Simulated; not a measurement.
## AlRu (Pm-3m): modes against uniaxial strain along [001]

Wanted: the shifts of the zone-centre modes of AlRu (Pm-3m) with strain.

Program: an electronic-structure code. Level of theory: DFT LDA, scalar-relativistic, plane waves, PAW; PAW set soft_1. Results are calculated unless marked as measured.

## 1. Starting point

The structure is cubic, space group Pm-3m (No. 221). Conventional cell: a = 2.992 Å, b = 2.992 Å, c = 2.992 Å, α = 90.00°, β = 90.00°, γ = 90.00°. Al has 8 Ru at 2.59 Å nearest. Nearest to Ru lie 8 Al at 2.59 Å. Farther neighbours are not listed.

As a file:

```cif
data_structure
_symmetry_space_group_name_H-M 'Pm-3m'
_symmetry_Int_Tables_number 221
_cell_length_a 2.9916
_cell_length_b 2.9916
_cell_length_c 2.9916
_cell_angle_alpha 90.000
_cell_angle_beta 90.000
_cell_angle_gamma 90.000
_cell_volume 26.77
loop_
_atom_site_label
_atom_site_type_symbol
_atom_site_symmetry_multiplicity
_atom_site_Wyckoff_symbol
_atom_site_fract_x
_atom_site_fract_y
_atom_site_fract_z
_atom_site_occupancy
Al1 Al 1 a 0.00000 0.00000 0.00000 1
Ru1 Ru 1 b 0.50000 0.50000 0.50000 1
```

## 2. A rough relaxation first

The start is far from rest, so a relaxation with loose tolerances brings it close first.

input.yaml

```yaml
crystal:
  lattice:
    - [2.9916, 0.0, 0.0]
    - [0.0, 2.9916, 0.0]
    - [0.0, 0.0, 2.9916]
  atoms:
    - { symbol: Al, position: [0.0, 0.0, 0.0] }
    - { symbol: Ru, position: [0.5, 0.5, 0.5] }
kpoints:
  mp_grid: { grid: [6, 6, 6] }
hamiltonian:
  xc: lda
  pseudopotentials: { kind: paw, paw: { folder: soft_1 }, xc_functional: pbe }
scf:
  occupations: { method: gaussian, width: 0.1 }
output:
  forces: true
  stress: true
  eigenvalues: true
relax:
  adjacent_minimum: "off"
  f_tol: 0.05
  max_steps: 80
  cell: { stress_tol: 0.5 }
```

The run is started by

```
dft run input.yaml --threads 4 --pin off --max-ram 10240MiB --backend cpu --events-out ev --progress --plain --runs-dir out
```

Numbers of over 12 decimals in the logs are rounded to 6 here.

Output:

```text
The last accepted step is kept in <dir> (removed where the run ends without a failure and the disk answers)
Engine: dft, aarch64-unknown-linux-gnu
Pseudopotentials: kind: paw
Pseudopotential: Al, paw, valence charge 3, recommended cutoff 420 eV (normal), soft_1/Al.paw
Pseudopotential: Ru, paw, valence charge 16, recommended cutoff 420 eV (normal), soft_1/Ru.paw
Functional definition: SPW92
[...]
--- Relaxed structure (3 steps of the walk, 3 accepted, 1 SCFs on fresh bases) ---
  F+E_penalty+E_count = -6272.50711816 eV   max|allowed force component| = 2.095e-30 eV/Å   (the final SCF, on the basis selected at the relaxed cell)
  cell:  # Å, volume = 25.7839 Å³
    - [2.954265, 0, 0]
    - [0, 2.954265, 0]
    - [0, 0, 2.954265]
  atoms:
    - { symbol: Al, position: [0, 0, 0] }
    - { symbol: Ru, position: [0.5, 0.5, 0.5] }
[key lines of the parts left out:]
SCF converged after 7 iterations
Free energy (F): -6272.507118 eV
Fermi energy:    16.318206 eV
P = ⅓ Tr σ = -0.1820 GPa (-1.820 kbar)
```

It took 1.1 s on 4 threads of Arm Neoverse V1, shared host; peak memory 0.27 GiB.

Relaxation path:

```csv
step,energy less that of the first step (eV),largest force component (eV/Å),pressure (GPa),volume (Å³)
1,0.0000,0.0000,-8.22,26.77
2,-0.0257,0.0000,2.54,25.49
3,-0.0276,0.0000,-0.16,25.78
4*,-0.0268,0.0000,-0.18,25.78
```

Relaxation steps marked * repeat the geometry before them on a plane-wave basis chosen anew for their cell, so energy and pressure can jump there.

The run keeps the 48 symmetry operations that it works with, so distortions that break them were not tested.

```csv
"conventional cell, symmetrised",before,after,change
a (Å),2.992,2.954,-1.2 %
b (Å),2.992,2.954,-1.2 %
c (Å),2.992,2.954,-1.2 %
volume (Å³/atom),13.39,12.89,-3.7 %
```

Final coordinates:

```cif
data_structure
_symmetry_space_group_name_H-M 'P 1'
_symmetry_Int_Tables_number 1
_cell_length_a 2.9543
_cell_length_b 2.9543
_cell_length_c 2.9543
_cell_angle_alpha 90.000
_cell_angle_beta 90.000
_cell_angle_gamma 90.000
_cell_volume 25.78
loop_
_atom_site_label
_atom_site_type_symbol
_atom_site_fract_x
_atom_site_fract_y
_atom_site_fract_z
_atom_site_occupancy
Al1 Al 0.00000 0.00000 0.00000 1
Ru2 Ru 0.50000 0.50000 0.50000 1
```

Numbers from this step:

```yaml
pressure: -0.1820 GPa
volume_per_atom: 12.89 Å³
gap_on_the_k_mesh: 0 eV
```

In this step the volume went from 13.39 to 12.89 Å³/atom.

## 3. Bringing the structure to rest

The cell and atoms are relaxed, since residual forces and stress would shift the frequencies.

input.yaml, the sections that differ from step 2:

```yaml
crystal:
  lattice:
    - [2.9542653596, 0.0, 0.0]
    - [0.0, 2.9542653596, 0.0]
    - [0.0, 0.0, 2.9542653596]
  atoms:
    - { symbol: Al, position: [0.0, 0.0, 0.0] }
    - { symbol: Ru, position: [0.5, 0.5, 0.5] }
kpoints:
  mp_grid: { grid: [14, 14, 14] }
relax:
  adjacent_minimum: "off"
  f_tol: 0.005
  max_steps: 80
  cell: { stress_tol: 0.05 }
# hamiltonian, scf, output: as in step 2
```

Output:

```text
[...]
Crystal: 2 atoms, lattice volume = 25.784 Å³
Basis set: ecut = 420 eV, 485 PW (Γ)
Bands: 14, of which v1, the nominal top of the filled ones, is band 10 counted from 1 (9 counted from 0)
Symmetry: 48 space group operations
[...]
k-points: 120 of 2744
[...]
k-point 119: bands = [... 6 lower, 11.6392, 18.1827, 18.1827, 19.1925, 20.6782, 20.6782, 20.6782, 25.4060]
--- Relaxed structure (2 steps of the walk, 2 accepted, 1 SCFs on fresh bases) ---
[...]
cell:  # Å, volume = 25.7706 Å³
    - [2.953757, 0, 0.0]
    - [0, 2.953757, 0.0]
    - [0.0, 0.0, 2.953757]
  atoms:
    - { symbol: Al, position: [0, 0, 0] }
    - { symbol: Ru, position: [0.5, 0.5, 0.5] }
[key lines of the parts left out:]
SCF converged after 7 iterations
Free energy (F): -6272.498963 eV
Fermi energy:    16.468605 eV
P = ⅓ Tr σ = 0.0166 GPa (0.166 kbar)
```

Elapsed: 2.3 s, on 4 threads; peak memory 0.33 GiB; 7.8 s of CPU time.

Little changed from the start: no atom moved by 0.005 Å and no cell edge by 0.1 %.

This step gave:

- pressure: 0.01658 GPa

In this step the volume went from 12.89 to 12.89 Å³/atom.

## 4. Tight relaxation

Phonons need small forces and stress, so the relaxation is finished with tight tolerances on 16×16×16 k points.

input.yaml, the sections that differ from step 3:

```yaml
crystal:
  lattice:
    - [2.9537570653, 0.0, 0.0]
    - [0.0, 2.9537570653, 0.0]
    - [0.0, 0.0, 2.9537570653]
  atoms:
    - { symbol: Al, position: [0.0, 0.0, 0.0] }
    - { symbol: Ru, position: [0.5, 0.5, 0.5] }
kpoints:
  mp_grid: { grid: [16, 16, 16] }
scf:
  occupations: { method: methfessel_paxton, width: 0.2 }
relax:
  adjacent_minimum: "off"
  f_tol: 0.001
  max_steps: 60
  cell: { stress_tol: 0.01 }
# hamiltonian, output: as in step 3
```

Output:

```text
[...]
Crystal: 2 atoms, lattice volume = 25.771 Å³
Basis set: ecut = 420 eV, 485 PW (Γ)
Bands: 14, of which v1, the nominal top of the filled ones, is band 10 counted from 1 (9 counted from 0)
Symmetry: 48 space group operations
[...]
k-points: 165 of 4096
[...]
k-point 164: bands = [... 6 lower, 11.6418, 18.1819, 18.1819, 19.1984, 20.6801, 20.6801, 20.6801, 25.4114]
--- Relaxed structure (2 steps of the walk, 2 accepted, 1 SCFs on fresh bases) ---
[...]
cell:  # Å, volume = 25.7675 Å³
    - [2.953638, 0, 0.0]
    - [0, 2.953638, 0.0]
    - [0.0, 0.0, 2.953638]
  atoms:
    - { symbol: Al, position: [0, 0.0, 0] }
    - { symbol: Ru, position: [0.5, 0.5, 0.5] }
[key lines of the parts left out:]
SCF converged after 5 iterations
Free energy (F): -6272.498310 eV
Fermi energy:    16.489459 eV
P = ⅓ Tr σ = 0.0037 GPa (0.037 kbar)
```

Run time: 2.8 s. Hardware: 4 threads; peak memory 0.36 GiB; 9.6 s of CPU time.

Little changed from the start: no atom moved by 0.005 Å and no cell edge by 0.1 %.

This step gave:

* pressure: 0.003690 GPa
* volume per atom: 12.88 Å³

The forces vanish by symmetry and the pressure is 0.004 GPa, within the tolerances set. The cell now holds 12.88 Å³/atom.

## 5. Modes at rest

The force constants come from the linear response of the density to a displacement.

The modes at rest are the reference of the series.

input.yaml, the sections that differ from step 4:

```yaml
crystal:
  lattice:
    - [2.9536383624, 0.0, 0.0]
    - [0.0, 2.9536383624, 0.0]
    - [0.0, 0.0, 2.9536383624]
  atoms:
    - { symbol: Al, position: [0.0, 0.0, 0.0] }
    - { symbol: Ru, position: [0.5, 0.5, 0.5] }
output:
  eigenvalues: true
phonons:
  method: dfpt
# kpoints, hamiltonian, scf: as in step 4
# relax: removed
```

Output:

```text
[...]
Crystal: 2 atoms, lattice volume = 25.767 Å³
Basis set: ecut = 420 eV, 485 PW (Γ), exchange–correlation on 40×40×40 points (8 copies of the dense FFT grid, shifted against one another)
Bands: 14, of which v1, the nominal top of the filled ones, is band 10 counted from 1 (9 counted from 0)
Symmetry: 48 space group operations
k-points: 405 of 4096 (irreducible under 8 space group operations, time reversal used)
[...]
SCF iter   1: F=—  HF=-6273.554715 eV  |F-HF|=—  |Δ(HF+E_count)|=         —  Δρ=1.17e-1  dr2=4.14e0  ethr=3.10e-3  ⟨swp⟩=4.8  Hψ=27769  notcnv=0
[...]
SCF iter   8: F=-6272.498311 eV  HF=-6272.498311 eV  |F-HF|=1.82e-12  |Δ(HF+E_count)|=  2.27e-11  S|Δr|=    0.00e0  Δρ=9.02e-8  dr2=8.85e-13  ethr=1.00e-12  ⟨swp⟩=5.5  Hψ=22172  notcnv=0
SCF 1 converged in 8 iterations: F = -6272.498311 eV  dr2 = 8.85e-13
[...]
DFPT response loops at Γ: preconditioner auto → Kerker (q_TF=auto, 2.593 Å⁻¹) (partly filled bands, converged f_vac=0.000); β = 1.00, the filter's whole step (`scf.mixing.beta` (0.50) is not read by the response loops under this deck's `scf.mixing.preconditioner`; to damp them name `kerker` or `kerker_dos`, under which they read `scf.mixing.beta`, and type it under 1.00, their step now; both keys bind the ground state too); Broyden in place of MSR1
SCF converged after 8 iterations
[...]
Free energy (F): -6272.498311 eV
[...]
Internal energy: -6272.496979 eV  (E = F + TS)
E sigma→0 (E₀):  -6272.497978 eV
Entropy (-TS):   -0.001332 eV (-0.666 meV/atom)
Fermi energy:    16.489459 eV
[...]
--- Band table (eV; the first three rows and the last of 405) ---
  k-point 0: bands = [... 6 lower, 12.6721, 16.6737, 16.6737, 16.6737, 22.6860, 22.6860, 22.6860, 27.6867]
  k-point 1: bands = [... 6 lower, 12.7028, 16.5721, 16.5721, 16.6838, 22.3083, 22.8439, 22.8439, 27.4989]
  k-point 2: bands = [... 6 lower, 12.7799, 16.3046, 16.3046, 16.7127, 21.4511, 23.2805, 23.2805, 26.9979]
  k-point 404: bands = [... 6 lower, 11.6418, 18.1819, 18.1819, 19.1984, 20.6801, 20.6801, 20.6801, 25.4114]
--- Phonons (Γ-DFPT): 2 representative perturbations + reference, on 405 of 4096 k-points (Σ response iterations 6) ---
  k mesh reduced under 8 symmetry operations, with k and −k counted as one. Each operation leaves every solved perturbation unchanged. A smaller set is not used because it would not reduce the number of displacements times k-points to solve
  ASR residual: 7.558e-5 → 0.000e0 eV/Å²; symmetrization residual: 2.201e-6 eV/Å²
  ASR residual per site (eV/Å²): 8.68e-6 7.56e-5
  Γ frequencies (cm⁻¹): 0.00 0.00 0.00 325.35 325.35 325.35
  non-analytic LO–TO correction: not included (Born effective charges unavailable; polar crystals: no LO–TO splitting at Γ)
```

Run time: 8.8 s. Hardware: 4 threads; peak memory 0.64 GiB; 32 s of CPU time.

In the SCF lines HF is the Harris–Foulkes energy and dr2 the Hartree energy of the density residual, in eV; the loop may stop once dr2 is under the threshold and the program's other checks hold. Hψ counts applications of the Hamiltonian.

Numbers from this step:

| Quantity | Value |
| --- | --- |
| sum-rule residual before enforcement | 7.56e-5 eV/Å² |
| point group | m-3m |
| highest optical mode at the zone centre (no LO-TO term) | 325.4 cm⁻¹ |
| lowest optical zone-centre mode | 325.4 cm⁻¹ |

Patterns of degenerate modes are one choice out of their space. The modes at Γ (shares of kinetic energy by element, %):

```csv
mode,frequency (cm⁻¹),symmetry,Al %,Ru %
1,0.0,acoustic,21,79
2,0.0,acoustic,21,79
3,0.0,acoustic,21,79
4,325.4,T1u,79,21
5,325.4,T1u,79,21
6,325.4,T1u,79,21
```

Displacements in mode 5 (325.4 cm⁻¹), the largest set to 1:
```
Al1  0.00 -0.07  1.00
Ru2  0.00  0.02 -0.27
```

Before it was imposed, the acoustic sum rule was missed by 7.6e-5 eV/Å². Small misses are needed for a sound result but don't prove that mesh and cutoff are converged. The lowest optical mode is real, 325 cm⁻¹.

## 6. A member of the series: uniaxial strain of +4 % along [001]

The cell takes a uniaxial strain of +4 % along [001]. The strained length and the angles are held, while the rest of the cell and the atoms relax.

input.yaml, the sections that differ from step 5:

```yaml
crystal:
  lattice:
    - [2.9258188954, 0.0, 0.0]
    - [0.0, 2.9258188954, 0.0]
    - [0.0, 0.0, 3.0717838968]
  atoms:
    - { symbol: Al, position: [0.0, 0.0, 0.0] }
    - { symbol: Ru, position: [0.5, 0.5, 0.5] }
output:
  forces: true
  stress: true
  eigenvalues: true
relax:
  adjacent_minimum: "off"
  f_tol: 0.001
  max_steps: 60
  cell: { stress_tol: 0.01, fix: [c, angles] }
# kpoints, hamiltonian, scf: as in step 5
# phonons: removed
```

Output:

```text
[...]
Crystal: 2 atoms, lattice volume = 26.296 Å³
Basis set: ecut = 420 eV, 503 PW (Γ)
Bands: 14, of which v1, the nominal top of the filled ones, is band 10 counted from 1 (9 counted from 0)
Symmetry: 16 space group operations
[...]
k-points: 405 of 4096
[...]
k-point 404: bands = [... 6 lower, 11.4820, 17.6600, 18.0733, 18.8401, 20.1553, 20.4816, 20.4816, 24.7196]
--- Relaxed structure (4 steps of the walk, 4 accepted, 2 SCFs on fresh bases) ---
[...]
cell:  # Å, volume = 26.1358 Å³
    - [2.916904, 0, 0.0]
    - [0, 2.916904, 0.0]
    - [0.0, 0.0, 3.0717838968]
  atoms:
    - { symbol: Al, position: [0, 0, 0.0] }
    - { symbol: Ru, position: [0.5, 0.5, 0.5] }
[key lines of the parts left out:]
SCF converged after 5 iterations
Free energy (F): -6272.469661 eV
Fermi energy:    16.219676 eV
P = ⅓ Tr σ = -2.9042 GPa (-29.042 kbar)
```

The job ended after 12 s (4 threads; peak memory 0.43 GiB).

Step by step:

```csv
step,energy less that of the first step (eV),largest force component (eV/Å),pressure (GPa),volume (Å³)
1,0.0000,0.0000,-4.25,26.30
2,-0.0009,0.0000,-2.55,26.10
3,-0.0009,0.0000,-2.91,26.14
4*,-0.0008,0.0000,-2.91,26.14
5,-0.0008,0.0000,-2.90,26.14
6*,-0.0008,0.0000,-2.90,26.14
```

Relaxation steps marked * repeat the geometry before them on a plane-wave basis chosen anew for their cell, so energy and pressure can jump there.

The run keeps the 16 symmetry operations that it works with, so distortions that break them were not tested.

```csv
"conventional cell, symmetrised",before,after,change
a (Å),2.926,2.917,-0.3 %
b (Å),2.926,2.917,-0.3 %
c (Å),3.072,3.072,-0.0 %
volume (Å³/atom),13.15,13.07,-0.6 %
```

Final coordinates:

```
Al Ru
1.0
     2.91690    0.00000    0.00000
     0.00000    2.91690    0.00000
     0.00000    0.00000    3.07178
Al Ru
1 1
Cartesian
  0.0000 0.0000 0.0000
  1.4585 1.4585 1.5359
```

Numbers from this step:

* pressure: -2.904 GPa
* volume per atom: 13.07 Å³

The forces vanish by symmetry.

The cell shrank by 0.6 % in volume.

## 7. Modes of this member: uniaxial strain of +4 % along [001]

The zone-centre modes follow for uniaxial strain of +4 % along [001].

input.yaml, the sections that differ from step 6:

```yaml
crystal:
  lattice:
    - [2.9169042909, 0.0, 0.0]
    - [0.0, 2.9169042909, 0.0]
    - [0.0, 0.0, 3.0717838968]
  atoms:
    - { symbol: Al, position: [0.0, 0.0, 0.0] }
    - { symbol: Ru, position: [0.5, 0.5, 0.5] }
output:
  eigenvalues: true
phonons:
  method: dfpt
# kpoints, hamiltonian, scf: as in step 6
# relax: removed
```

Output:

```text
zone centre: on kpoints.mp_grid the ground state, and the responses unless they are solved on pairs of k-points, stand on 729 of the mesh's 4096 k-points, reduced under 8 symmetry operations, with k and −k counted as one. Each operation leaves every solved displacement unchanged or reverses it
[...]
Crystal: 2 atoms, lattice volume = 26.136 Å³
Basis set: ecut = 420 eV, 503 PW (Γ), exchange–correlation on 40×40×48 points (8 copies of the dense FFT grid, shifted against one another)
Bands: 14, of which v1, the nominal top of the filled ones, is band 10 counted from 1 (9 counted from 0)
Symmetry: 16 space group operations
k-points: 729 of 4096 (irreducible under 8 space group operations)
[...]
SCF iter   1: F=—  HF=-6273.523132 eV  |F-HF|=—  |Δ(HF+E_count)|=         —  Δρ=1.17e-1  dr2=4.20e0  ethr=3.10e-3  ⟨swp⟩=4.7  Hψ=49185  notcnv=0
[...]
SCF iter   9: F=-6272.469661 eV  HF=-6272.469661 eV  |F-HF|=9.09e-13  |Δ(HF+E_count)|=  1.36e-11  S|Δr|=    0.00e0  Δρ=5.81e-8  dr2=4.19e-13  ethr=1.00e-12  ⟨swp⟩=5.5  Hψ=39239  notcnv=0
the search or the solves at the SCF's close seem to have found levels that the self-consistency loop had missed (the run counts 1). By its estimate they hold under 1e-12 electrons; where the run keeps them, the occupations were computed again with them
SCF 1 converged in 9 iterations: F = -6272.469661 eV  dr2 = 4.19e-13
[...]
SCF converged after 9 iterations
[...]
Free energy (F): -6272.469661 eV
[...]
Internal energy: -6272.468256 eV  (E = F + TS)
E sigma→0 (E₀):  -6272.469310 eV
Entropy (-TS):   -0.001405 eV (-0.702 meV/atom)
Fermi energy:    16.219675 eV
[...]
--- Band table (eV; the first three rows and the last of 729) ---
  k-point 0: bands = [... 6 lower, 12.4789, 16.2977, 16.2977, 16.6180, 21.3080, 22.8700, 22.8700, 27.1900]
  k-point 1: bands = [... 6 lower, 12.5017, 16.2200, 16.2200, 16.6254, 21.0099, 23.0095, 23.0095, 27.0091]
  k-point 2: bands = [... 6 lower, 12.5677, 16.0119, 16.0119, 16.6465, 20.3000, 23.4017, 23.4017, 26.5313]
  k-point 728: bands = [... 6 lower, 11.4820, 17.6600, 18.0733, 18.8401, 20.1553, 20.4816, 20.4816, 24.7196]
[...]
ASR residual: 1.938e-5 → 0.000e0 eV/Å²; symmetrization residual: 2.652e-6 eV/Å²
  ASR residual per site (eV/Å²): 1.94e-5 1.64e-5
  Γ frequencies (cm⁻¹): 0.00 0.00 0.00 310.76 310.76 322.72
[...]
```

It took 24 s on 4 threads; peak memory 0.94 GiB.

This step gave:

```yaml
sum_rule_residual_before_enforcement: 1.94e-5 eV/Å²
point_group: 4/mmm
highest_optical_mode_at_the_zone_centre_no_lo_to_term: 322.7 cm⁻¹
lowest_optical_zone_centre_mode: 310.8 cm⁻¹
```

Patterns of degenerate modes are one choice out of their space. The modes at Γ (shares of kinetic energy by element, %):

```csv
mode,frequency (cm⁻¹),symmetry,Al %,Ru %
1,0.0,acoustic,21,79
2,0.0,acoustic,21,79
3,0.0,acoustic,21,79
4,310.8,Eu,79,21
5,310.8,Eu,79,21
6,322.7,A2u,79,21
```

The lowest optical mode is real, 311 cm⁻¹, and the highest lies at 322.7 cm⁻¹.

## 8. Relaxation of a member: uniaxial strain of -4 % along [001]

The cell takes a uniaxial strain of -4 % along [001]. The strained length and the angles are held, while the rest of the cell and the atoms relax.

input.yaml, the sections that differ from step 7:

```yaml
crystal:
  lattice:
    - [2.9834490446, 0.0, 0.0]
    - [0.0, 2.9834490446, 0.0]
    - [0.0, 0.0, 2.835492828]
  atoms:
    - { symbol: Al, position: [0.0, 0.0, 0.0] }
    - { symbol: Ru, position: [0.5, 0.5, 0.5] }
output:
  forces: true
  stress: true
  eigenvalues: true
relax:
  adjacent_minimum: "off"
  f_tol: 0.001
  max_steps: 60
  cell: { stress_tol: 0.01, fix: [c, angles] }
# kpoints, hamiltonian, scf: as in step 7
# phonons: removed
```

Output:

```text
[...]
Crystal: 2 atoms, lattice volume = 25.239 Å³
Basis set: ecut = 420 eV, 477 PW (Γ)
Bands: 14, of which v1, the nominal top of the filled ones, is band 10 counted from 1 (9 counted from 0)
Symmetry: 16 space group operations
[...]
k-points: 405 of 4096
[...]
k-point 404: bands = [... 6 lower, 11.9259, 18.3015, 18.7099, 19.5788, 20.8814, 20.8814, 21.2628, 25.2888]
--- Relaxed structure (3 steps of the walk, 3 accepted, 1 SCFs on fresh bases) ---
[...]
cell:  # Å, volume = 25.4133 Å³
    - [2.993758, 0, 0.0]
    - [0, 2.993758, 0.0]
    - [0.0, 0.0, 2.835492828]
  atoms:
    - { symbol: Al, position: [0, 0, 0.0] }
    - { symbol: Ru, position: [0.5, 0.5, 0.5] }
[key lines of the parts left out:]
SCF converged after 5 iterations
Free energy (F): -6272.463636 eV
Fermi energy:    16.789109 eV
P = ⅓ Tr σ = 3.6956 GPa (36.956 kbar)
```

Wall time 8 s (4 threads); peak memory 0.43 GiB; 30 s of CPU time.

(Part 1 of 2 ends here.)

[Logs are printed without paths, hosts, clocks, repeated set-up lines and the standing remarks that a program may print on its own settings, such as how far it seeks lower states.]

[Hosts, paths, dates, database ids (printed as entryN), source tags and the programs' standing remarks are cut or masked in the printed files.]
